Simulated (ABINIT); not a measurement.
**How the form of the self-energy moves the gap of AgCl (Pm-3m)**

Wanted: the gap of AgCl (Pm-3m) under several approximations, with cost.

Program: ABINIT 10.8.3. Level of theory: LDA and many-body steps on it, plane waves. Results are calculated unless marked as measured.

This is a report of a sequence of runs, with most program output left out.

## Step 1: Starting point

The structure is cubic, space group Pm-3m (No. 221). Conventional cell: a = 3.434 Å, b = 3.434 Å, c = 3.434 Å, α = 90.00°, β = 90.00°, γ = 90.00°. Ag has 8 Cl at 2.97 Å nearest. Cl has 8 Ag at 2.97 Å nearest. Farther neighbours and most contacts between anions are not listed.

The cell and positions are those that the Materials Project relaxed with its own functionals (PBE, PBE+U or r2SCAN), kept fixed. This is not the form that AgCl usually takes at ambient conditions.

## Step 2: Empty states on the mesh, 4×4×4 mesh, 141 bands

This step: ABINIT 10.8.3; DFT, LDA, plane waves, norm-conserving pseudopotentials.

The sums over transitions need many empty states on a uniform mesh; this step solves for them.

The input, run.abi:

```
acell 3*1.0 Angstrom
rprim 
  3.433973000000 0.000000000000 0.000000000000
  0.000000000000 3.433973000000 0.000000000000
  0.000000000000 0.000000000000 3.433973000000
ntypat 2
znucl 47 17
natom 2
typat 1 2
xred 
  0.000000000000 0.000000000000 0.000000000000
  0.500000000000 0.500000000000 0.500000000000
pp_dirpath "pseudos"
pseudos "Ag.upf, Cl.upf"
ecut 39
ngkpt 4 4 4
nshiftk 1
shiftk 0 0 0
kptopt 1
chksymbreak 0
irdden 1
istwfk *1
nband 141
prtvol 0
optdriver 6
gwr_task "HDIAGO"
paral_kgb 0
occopt 1
indata_prefix "in"
outdata_prefix "out"
tmpdata_prefix "tmp"
```

Run with:

```
> OMP_NUM_THREADS=1 mpirun -n 4 abinit run.abi > log
```

It took 66 s on 4 MPI ranks of Arm Neoverse V2, shared host; peak memory 2.4 GiB; 4.4 min of CPU time.

Numbers from this step:

* gap: 0.2732 eV
* k of the valence top: 0.5, 0, 0
* k of the conduction bottom: 0, 0, 0
* least direct gap: 1.787 eV
* k points computed: 10
* lowest point of the top converged band, above the valence top: 106.5459 eV

On this mesh the gap is 0.273 eV.

The density comes from a self-consistent run that is not shown.

## Step 3: Screening, 4×4×4 mesh, 62 bands, screening to 141.5 eV

The RPA dielectric matrix is built and inverted for each q.

This step: RPA screening on LDA, plane waves, norm-conserving pseudopotentials.

run.abi: that of step 2 with these lines changed.

```diff
@@ -20,10 +20,11 @@
 chksymbreak 0
-irdden 1
 istwfk *1
-nband 141
-prtvol 0
-optdriver 6
-gwr_task "HDIAGO"
-paral_kgb 0
 occopt 1
+irdwfk 1
+optdriver 3
+nband 62
+ecuteps 5.2
+inclvkb 2
+awtr 1
+symchi 1
 indata_prefix "in"
```

Run time: 13 s. Hardware: 4 MPI ranks; peak memory 0.61 GiB.

Numbers from this step:

| Item | Value |
| --- | --- |
| ε∞ with local fields, on this mesh, along the program's q direction | 8.349 |
| the same without local fields | 8.801 |
| plasma frequency | 29.75 eV |
| plane waves in the screening matrix | 171 |

Local fields lower ε∞ by 5 %. On a Γ-centred mesh this coarse the value itself is usually too large, while a short band sum pulls it down.

## Step 4: G0W0, Godby-Needs plasmon pole

The self-energy is evaluated for the states that the input lists, and the levels follow from it, in one-shot runs by the linearised quasiparticle equation.

This step: G0W0 on LDA, plane waves, norm-conserving pseudopotentials.

run.abi: that of step 3 with these lines changed.

```diff
@@ -23,8 +23,17 @@
 irdwfk 1
-optdriver 3
+optdriver 4
 nband 62
+gwcalctyp 0
+ecutsigx 39
+symsigma 1
+nkptgw 2
+kptgw 
+  0.5000000000 0.0000000000 0.0000000000
+  0.0000000000 0.0000000000 0.0000000000
+bdgw 
+  12 15
+  11 16
 ecuteps 5.2
-inclvkb 2
-awtr 1
-symchi 1
+irdscr 1
+ppmodel 1
 indata_prefix "in"
```

Wall time 5 s (4 MPI ranks); peak memory 0.66 GiB.

This step gave:

```yaml
g0w0_gap_on_the_points_computed: 1.704 eV
starting_gap_on_the_mesh: 0.2732 eV
k_of_the_valence_top: 0.5, 0, 0
k_of_the_conduction_bottom: 0, 0, 0
z_at_the_valence_top: 0.787
z_at_the_conduction_bottom: 0.819
least_direct_g0w0_gap_on_the_computed_points: 3.291 eV
```

The gap on the mesh goes from 0.27 eV to 1.70 eV, a correction of +1.43 eV.

## Step 5: G0W0, Hybertsen-Louie plasmon pole

run.abi: that of step 4 with these lines changed.

```diff
@@ -37,3 +37,3 @@
 irdscr 1
-ppmodel 1
+ppmodel 2
 indata_prefix "in"
```

Run time: 4.9 s. Hardware: 4 MPI ranks; peak memory 0.65 GiB.

This step gave:

```yaml
g0w0_gap_on_the_points_computed: 1.571 eV
starting_gap_on_the_mesh: 0.2732 eV
k_of_the_valence_top: 0.5, 0, 0
k_of_the_conduction_bottom: 0, 0, 0
z_at_the_valence_top: 0.848
z_at_the_conduction_bottom: 0.865
least_direct_g0w0_gap_on_the_computed_points: 3.386 eV
```

Against G0W0 in ABINIT (4×4×4 mesh, 62 bands, screening to 141.5 eV, Godby-Needs plasmon pole), the gap moves by −0.133 eV.

## Step 6: G0W0, Engel-Farid plasmon pole

run.abi: that of step 5 with these lines changed.

```diff
@@ -37,3 +37,3 @@
 irdscr 1
-ppmodel 2
+ppmodel 4
 indata_prefix "in"
```

Wall time 3.6 s (4 MPI ranks); peak memory 0.64 GiB.

Numbers from this step:

```yaml
g0w0_gap_on_the_points_computed: 1.578 eV
starting_gap_on_the_mesh: 0.2732 eV
k_of_the_valence_top: 0.5, 0, 0
k_of_the_conduction_bottom: 0, 0, 0
least_direct_g0w0_gap_on_the_computed_points: 3.234 eV
```

Against G0W0 in ABINIT (4×4×4 mesh, 62 bands, screening to 141.5 eV, Godby-Needs plasmon pole), the gap moves by −0.126 eV.

## Step 7: One-shot COHSEX

This step: one-shot COHSEX on LDA, plane waves, norm-conserving pseudopotentials.

run.abi: that of step 6 with these lines changed.

```diff
@@ -25,3 +25,3 @@
 nband 62
-gwcalctyp 0
+gwcalctyp 7
 ecutsigx 39
@@ -37,3 +37,2 @@
 irdscr 1
-ppmodel 4
 indata_prefix "in"
```

Wall time 2.6 s (4 MPI ranks); peak memory 0.18 GiB.

Numbers from this step:

* quasiparticle gap on the points computed: 2.468 eV
* starting gap on the mesh: 0.2732 eV
* k of the valence top: 0.5, 0, 0
* k of the conduction bottom: 0, 0, 0
* least direct quasiparticle gap on the computed points: 4.146 eV

Against G0W0 in ABINIT (4×4×4 mesh, 62 bands, screening to 141.5 eV, Godby-Needs plasmon pole), the gap moves by +0.764 eV.

## Step 8: One-shot Hartree-Fock

This step: one-shot Hartree-Fock on LDA, plane waves, norm-conserving pseudopotentials.

run.abi: that of step 7 with these lines changed.

```diff
@@ -24,4 +24,4 @@
 optdriver 4
-nband 62
-gwcalctyp 7
+nband 17
+gwcalctyp 5
 ecutsigx 39
@@ -35,4 +35,4 @@
   11 16
-ecuteps 5.2
-irdscr 1
+ixc_sigma 40
+fftgw 31
 indata_prefix "in"
```

Run time: 2.4 s. Hardware: 4 MPI ranks; peak memory 0.17 GiB; 9.4 s of CPU time.

Numbers from this step:

```
quasiparticle gap on the points computed              : 9.59 eV
starting gap on the mesh                              : 0.2732 eV
k of the valence top                                  : 0.5, 0, 0
k of the conduction bottom                            : 0, 0, 0
least direct quasiparticle gap on the computed points : 10.57 eV
```

Against G0W0 in ABINIT (4×4×4 mesh, 62 bands, screening to 141.5 eV, Godby-Needs plasmon pole), the gap moves by +7.886 eV.

## Step 9: The runs together

Times are wall times on 4 MPI ranks of Arm Neoverse V2, shared host, good to a factor of about two. A run's time includes the screening step that it read.

| run | mesh | bands | screening cutoff (eV) | DFT gap (eV) | gap on the mesh (eV) | direct (eV) | ε∞ used | time |
| --- | --- | --- | --- | --- | --- | --- | --- | --- |
| G0W0, Godby-Needs plasmon pole | 4×4×4 | 62 | 141.5 | 0.273 | 1.704 | 3.291 | 8.35 | 18 s |
| G0W0, Hybertsen-Louie plasmon pole | 4×4×4 | 62 | 141.5 | 0.273 | 1.571 | 3.386 | 8.35 | 18 s |
| G0W0, Engel-Farid plasmon pole | 4×4×4 | 62 | 141.5 | 0.273 | 1.578 | 3.234 | 8.35 | 17 s |
| one-shot COHSEX | 4×4×4 | 62 | 141.5 | 0.273 | 2.468 | 4.146 | 8.35 | 16 s |
| one-shot Hartree-Fock | 4×4×4 | - | - | 0.273 | 9.590 | 10.575 | - | 2.4 s |

## Step 10: Summary of results

```yaml
g0w0_godby_needs_plasmon_pole: 1.704 eV
g0w0_hybertsen_louie_plasmon_pole: 1.571 eV
g0w0_engel_farid_plasmon_pole: 1.578 eV
one_shot_cohsex: 2.468 eV
one_shot_hartree_fock: 9.590 eV
known_limits: not at the basis limit; d shell near the gap, gap tends to lie low; no spin-orbit coupling; coarse k mesh
```

**Reading.** G0W0, Hybertsen-Louie plasmon pole: −0.133 eV against G0W0, Godby-Needs plasmon pole. G0W0, Engel-Farid plasmon pole: −0.126 eV against G0W0, Godby-Needs plasmon pole. One-shot COHSEX: +0.764 eV against G0W0, Godby-Needs plasmon pole. One-shot Hartree-Fock: +7.886 eV against G0W0, Godby-Needs plasmon pole. Bare exchange alone opens the gap to 9.59 eV; against G0W0, correlation takes back 7.89 eV. Static COHSEX lies above G0W0: it lacks the factor Z and overstates the Coulomb hole of the filled states. Bands and cutoff are finite, so the gap is not at the basis limit. The miss can reach some tenths of an eV and take either sign; the mesh is an error of its own. In the G0W0 runs levels were corrected at 2 k points alone, so a gap called «on the mesh» is the least over those, and an edge elsewhere would be missed. The 4×4×4 mesh is coarse for this cell, which bears on the long-range parts of exchange and screening. A d shell, filled or nearly so, lies near the gap. One-shot GW converges very slowly in bands there, not always from below, and on a semilocal start the gap tends to come out low; starts rich in exact exchange can overshoot instead. The many-body steps are scalar-relativistic: spin-orbit coupling is not in them.

[Paths, hosts, dates, memory and timing lines, banners, echoed tables and standing remarks are left out of the program output.]

[Logs are printed without paths, hosts, clocks, repeated set-up lines and the standing remarks that a program may print on its own settings, such as how far it seeks lower states.]

[Runs of the session that timed out or met a known fault of the program may be left out.]

[Hosts, paths, dates, database ids (printed as entryN), source tags and the programs' standing remarks are cut or masked in the printed files.]

[G0W0 gaps are taken among the corrected bands and points alone; a level outside them can change the order at an edge.]

[Where the unnamed code stands beside ABINIT at settings called matched, ABINIT's density can come from a denser mesh and the files from another edition; pairs whose starting gaps differed by over 0.03 eV were left out, so agreement reads better than it is.]
